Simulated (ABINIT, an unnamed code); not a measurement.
# How the form of the self-energy moves the gap of CdTe (F-43m)

How much does the gap of CdTe (F-43m) depend on the approximation to the self-energy?

Calculated with ABINIT 10.8.3; PBE and many-body steps on it, plane waves.

**What was measured.**

- Gap 1.48 ± 0.02 eV: direct optical gap from Tauc analysis, 1.5 h deposition; UV-vis diffuse reflectance; film (electrodeposited 1.5 h on FTO, Te-rich) (“Electrodeposition of CdTe Thin Films for Solar Energy Water Splitting”, 2020, pmc:7177234).

- Gap 1.592 eV: near-band-edge L1 bound-exciton energy extrapolated to 0 K (Varshni), slightly below the true gap; temperature-dependent photoluminescence; 0 K; bulk crystal (vertical Bridgman single crystal) (“Photoluminescence characteristics of Cd1-xMnxTe single crystals grown by the vertical Bridgman method”, 2012, pmc:3275455).

- Gap 1.32 ± 0.02 eV: direct optical gap from Tauc analysis, 2.5 h deposition; UV-vis diffuse reflectance; film (electrodeposited 2.5 h on FTO, nearly stoichiometric) (“Electrodeposition of CdTe Thin Films for Solar Energy Water Splitting”, 2020, pmc:7177234).

Most raw output is cut from this account.

## 1. The structure

It takes space group F-43m (No. 216, cubic). The conventional cell has a = 6.480 Å, b = 6.480 Å, c = 6.480 Å, α = 90.00°, β = 90.00°, γ = 90.00°. Nearest to Cd lie 4 Te at 2.81 Å. Nearest to Te lie 4 Cd at 2.81 Å. Farther neighbours and most contacts between anions are not listed.

As a file:

```cif
data_structure
_symmetry_space_group_name_H-M 'P 1'
_symmetry_Int_Tables_number 1
_cell_length_a 4.5821
_cell_length_b 4.5821
_cell_length_c 4.5821
_cell_angle_alpha 60.000
_cell_angle_beta 60.000
_cell_angle_gamma 60.000
_cell_volume 68.02
loop_
_atom_site_label
_atom_site_type_symbol
_atom_site_fract_x
_atom_site_fract_y
_atom_site_fract_z
_atom_site_occupancy
Cd1 Cd 0.00000 0.00000 0.00000 1
Te2 Te 0.25000 0.25000 0.25000 1
```

The cell and positions come from the Crystallography Open Database and are kept as given unless a step says otherwise. Spin-orbit coupling is left out unless a step names it.

## 2. Empty states on the mesh, 4×4×4 mesh, 636 bands

This step: ABINIT 10.8.3; DFT, PBE, plane waves, norm-conserving pseudopotentials.

The sums over transitions need many empty states on a uniform mesh; this step solves for them.

The input, run.abi:

```
acell 3*1.0 Angstrom
rprim 
  0.000000000000 3.240000000000 3.240000000000
  3.240000000000 0.000000000000 3.240000000000
  3.240000000000 3.240000000000 0.000000000000
ntypat 2
znucl 48 52
natom 2
typat 1 2
xred 
  0.000000000000 0.000000000000 0.000000000000
  0.250000000000 0.250000000000 0.250000000000
pp_dirpath "pseudos"
pseudos "Cd.upf, Te.upf"
ecut 47
ngkpt 4 4 4
nshiftk 1
shiftk 0 0 0
kptopt 1
chksymbreak 0
irdden 1
istwfk *1
nband 636
prtvol 0
optdriver 6
gwr_task "HDIAGO"
paral_kgb 0
occopt 1
indata_prefix "in"
outdata_prefix "out"
tmpdata_prefix "tmp"
```

Run with:

```sh
$ OMP_NUM_THREADS=1 mpirun -n 8 abinit run.abi > log
```

It took 7.1 min on 8 MPI ranks of Intel Xeon Platinum 8375C at 2.90GHz (Ice Lake), shared host; peak memory 22 GiB.

Numbers from this step:

```yaml
gap: 0.7713 eV
k_of_the_valence_top: 0, 0, 0
k_of_the_conduction_bottom: 0, 0, 0
least_direct_gap: 0.7713 eV
k_points_computed: 8
lowest_point_of_the_top_converged_band_above_the_valence_top: 237.8588 eV
```

On this mesh the gap is 0.771 eV.

The density comes from a self-consistent run that is not shown.

## 3. Screening, 4×4×4 mesh, 267 bands, screening to 212.2 eV

The RPA dielectric matrix is built and inverted for each q.

This step: RPA screening on PBE, plane waves, norm-conserving pseudopotentials.

run.abi: that of step 2 with these lines changed.

```diff
@@ -20,10 +20,11 @@
 chksymbreak 0
-irdden 1
 istwfk *1
-nband 636
-prtvol 0
-optdriver 6
-gwr_task "HDIAGO"
-paral_kgb 0
 occopt 1
+irdwfk 1
+optdriver 3
+nband 267
+ecuteps 7.8
+inclvkb 2
+awtr 1
+symchi 1
 indata_prefix "in"
```

It took 8.9 min on 8 MPI ranks; peak memory 4.5 GiB; 71 min of CPU time.

This step gave:

```
ε∞ with local fields, on this mesh, along the program's q direction : 28.49
the same without local fields                                       : 29.84
plasma frequency                                                    : 27.01 eV
plane waves in the screening matrix                                 : 531
```

Local fields lower ε∞ by 5 %.

## 4. G0W0, Godby-Needs plasmon pole

The self-energy is evaluated for the states that the input lists, and the levels follow from it, in one-shot runs by the linearised quasiparticle equation.

This step: G0W0 on PBE, plane waves, norm-conserving pseudopotentials.

run.abi: that of step 3 with these lines changed.

```diff
@@ -23,8 +23,15 @@
 irdwfk 1
-optdriver 3
+optdriver 4
 nband 267
+gwcalctyp 0
+ecutsigx 47
+symsigma 1
+nkptgw 1
+kptgw 
+  0.0000000000 0.0000000000 0.0000000000
+bdgw 
+  16 22
 ecuteps 7.8
-inclvkb 2
-awtr 1
-symchi 1
+irdscr 1
+ppmodel 1
 indata_prefix "in"
```

Wall time 44 s (8 MPI ranks); peak memory 4.4 GiB.

This step gave:

```
G0W0 gap on the points computed              : 1.858 eV
starting gap on the mesh                     : 0.7713 eV
k of the valence top                         : 0, 0, 0
k of the conduction bottom                   : 0, 0, 0
Z at the valence top                         : 0.795
Z at the conduction bottom                   : 0.807
least direct G0W0 gap on the computed points : 1.858 eV
```

The gap on the mesh goes from 0.77 eV to 1.86 eV, a correction of +1.09 eV.

## 5. G0W0, Hybertsen-Louie plasmon pole

run.abi: that of step 4 with these lines changed.

```diff
@@ -35,3 +35,3 @@
 irdscr 1
-ppmodel 1
+ppmodel 2
 indata_prefix "in"
```

Run time: 40 s. Hardware: 8 MPI ranks; peak memory 4.2 GiB; 5.3 min of CPU time.

This step gave:

* G0W0 gap on the points computed: 1.868 eV
* starting gap on the mesh: 0.7713 eV
* k of the valence top: 0, 0, 0
* k of the conduction bottom: 0, 0, 0
* Z at the valence top: 0.855
* Z at the conduction bottom: 0.862
* least direct G0W0 gap on the computed points: 1.868 eV

Against G0W0 in ABINIT (4×4×4 mesh, 267 bands, screening to 212.2 eV, Godby-Needs plasmon pole), the gap moves by +0.010 eV.

## 6. G0W0, Engel-Farid plasmon pole

run.abi: that of step 5 with these lines changed.

```diff
@@ -35,3 +35,3 @@
 irdscr 1
-ppmodel 2
+ppmodel 4
 indata_prefix "in"
```

The job ended after 43 s (8 MPI ranks; peak memory 3.9 GiB).

Numbers from this step:

```yaml
g0w0_gap_on_the_points_computed: 1.691 eV
starting_gap_on_the_mesh: 0.7713 eV
k_of_the_valence_top: 0, 0, 0
k_of_the_conduction_bottom: 0, 0, 0
least_direct_g0w0_gap_on_the_computed_points: 1.691 eV
```

Against G0W0 in ABINIT (4×4×4 mesh, 267 bands, screening to 212.2 eV, Godby-Needs plasmon pole), the gap moves by −0.167 eV.

## 7. One-shot COHSEX

This step: one-shot COHSEX on PBE, plane waves, norm-conserving pseudopotentials.

run.abi: that of step 6 with these lines changed.

```diff
@@ -25,3 +25,3 @@
 nband 267
-gwcalctyp 0
+gwcalctyp 7
 ecutsigx 47
@@ -35,3 +35,2 @@
 irdscr 1
-ppmodel 4
 indata_prefix "in"
```

Wall time 7.5 s (8 MPI ranks); peak memory 2.1 GiB; 57 s of CPU time.

This step gave:

- quasiparticle gap on the points computed: 2.011 eV
- starting gap on the mesh: 0.7713 eV
- k of the valence top: 0, 0, 0
- k of the conduction bottom: 0, 0, 0
- least direct quasiparticle gap on the computed points: 2.011 eV

Against G0W0 in ABINIT (4×4×4 mesh, 267 bands, screening to 212.2 eV, Godby-Needs plasmon pole), the gap moves by +0.153 eV.

## 8. One-shot Hartree-Fock

This step: one-shot Hartree-Fock on PBE, plane waves, norm-conserving pseudopotentials.

run.abi: that of step 7 with these lines changed.

```diff
@@ -24,4 +24,4 @@
 optdriver 4
-nband 267
-gwcalctyp 7
+nband 22
+gwcalctyp 5
 ecutsigx 47
@@ -33,4 +33,4 @@
   16 22
-ecuteps 7.8
-irdscr 1
+ixc_sigma 40
+fftgw 31
 indata_prefix "in"
```

It took 6.7 s on 8 MPI ranks; peak memory 1.7 GiB.

This step gave:

- quasiparticle gap on the points computed: 7.3 eV
- starting gap on the mesh: 0.7713 eV
- k of the valence top: 0, 0, 0
- k of the conduction bottom: 0, 0, 0
- least direct quasiparticle gap on the computed points: 7.3 eV

Against G0W0 in ABINIT (4×4×4 mesh, 267 bands, screening to 212.2 eV, Godby-Needs plasmon pole), the gap moves by +5.442 eV.

## 9. Side by side

Times are wall times on 8 MPI ranks of Intel Xeon Platinum 8375C at 2.90GHz (Ice Lake), shared host, good to a factor of about two. A run's time includes the screening step that it read.

```
                               run   mesh  bands  screening cutoff (eV)  DFT gap (eV)  gap on the mesh (eV)  direct (eV)  ε∞ used     time
    G0W0, Godby-Needs plasmon pole  4×4×4    267                  212.2         0.771                 1.858        1.858    28.49  9.7 min
G0W0, Hybertsen-Louie plasmon pole  4×4×4    267                  212.2         0.771                 1.868        1.868    28.49  9.6 min
    G0W0, Engel-Farid plasmon pole  4×4×4    267                  212.2         0.771                 1.691        1.691    28.49  9.7 min
                   one-shot COHSEX  4×4×4    267                  212.2         0.771                 2.011        2.011    28.49  9.1 min
             one-shot Hartree-Fock  4×4×4      -                      -         0.771                 7.300        7.300        -    6.7 s
```

## 10. Outcome

| Property | Result |
| --- | --- |
| G0W0, Godby-Needs plasmon pole | 1.858 eV |
| G0W0, Hybertsen-Louie plasmon pole | 1.868 eV |
| G0W0, Engel-Farid plasmon pole | 1.691 eV |
| one-shot COHSEX | 2.011 eV |
| one-shot Hartree-Fock | 7.300 eV |
| known limits | not at the basis limit; exchange with frozen shells missing; mesh may overstate the screening; no spin-orbit coupling; coarse k mesh |

**Reading.** G0W0, Hybertsen-Louie plasmon pole: +0.010 eV against G0W0, Godby-Needs plasmon pole. G0W0, Engel-Farid plasmon pole: −0.167 eV against G0W0, Godby-Needs plasmon pole. One-shot COHSEX: +0.153 eV against G0W0, Godby-Needs plasmon pole. One-shot Hartree-Fock: +5.442 eV against G0W0, Godby-Needs plasmon pole. Bare exchange alone opens the gap to 7.30 eV; against G0W0, correlation takes back 5.44 eV. Static COHSEX lies above G0W0: it lacks the factor Z and overstates the Coulomb hole of the filled states. Against experiment, by G0W0, Godby-Needs plasmon pole: the direct gap of 1.86 eV lies +0.38 eV from the measured 1.48 ± 0.02 eV (direct, 2020); the direct gap of 1.86 eV lies +0.27 eV from the measured 1.592 eV (exciton, 0 K, 2012); the direct gap of 1.86 eV lies +0.54 eV from the measured 1.32 ± 0.02 eV (direct, 2020). An exciton line or allowed optical edge lies below the quasiparticle gap by the binding energy; a forbidden edge can push the onset above it. These are gaps on the mesh, at modest bands and cutoff. The calculation has static nuclei and no excitons; a measured gap holds zero-point and thermal motion, which mostly lowers it. With atoms this heavy the missing spin-orbit coupling can matter too. Bands and cutoff are finite, so the gap is not at the basis limit. The miss can reach some tenths of an eV and take either sign; the mesh is an error of its own. In the G0W0 runs levels were corrected at 1 k point alone, so a gap called «on the mesh» is the least over those, and an edge elsewhere would be missed. The 4×4×4 mesh is coarse for this cell, which bears on the long-range parts of exchange and screening. The norm-conserving file of at least one element keeps a d shell over frozen s and p shells of the same row. Exchange with those shells is missing from the self-energy, an error of 0.3 to 0.9 eV in cases checked, whose sign depends on which edge lies on those atoms. For the PBE start: The RPA ε∞ on this mesh reaches over 25; with a narrow direct gap a coarse mesh can overstate it, and the correction is then too small.

[Paths, hosts, dates, memory and timing lines, banners, echoed tables and standing remarks are left out of the program output.]

[Logs are printed without paths, hosts, clocks, repeated set-up lines and the standing remarks that a program may print on its own settings, such as how far it seeks lower states.]

[Runs of the session that timed out or met a known fault of the program may be left out.]

[Hosts, paths, dates, database ids (printed as entryN), source tags and the programs' standing remarks are cut or masked in the printed files.]

[G0W0 gaps are taken among the corrected bands and points alone; a level outside them can change the order at an edge.]

[Where the unnamed code stands beside ABINIT at settings called matched, ABINIT's density can come from a denser mesh and the files from another edition; pairs whose starting gaps differed by over 0.03 eV were left out, so agreement reads better than it is.]
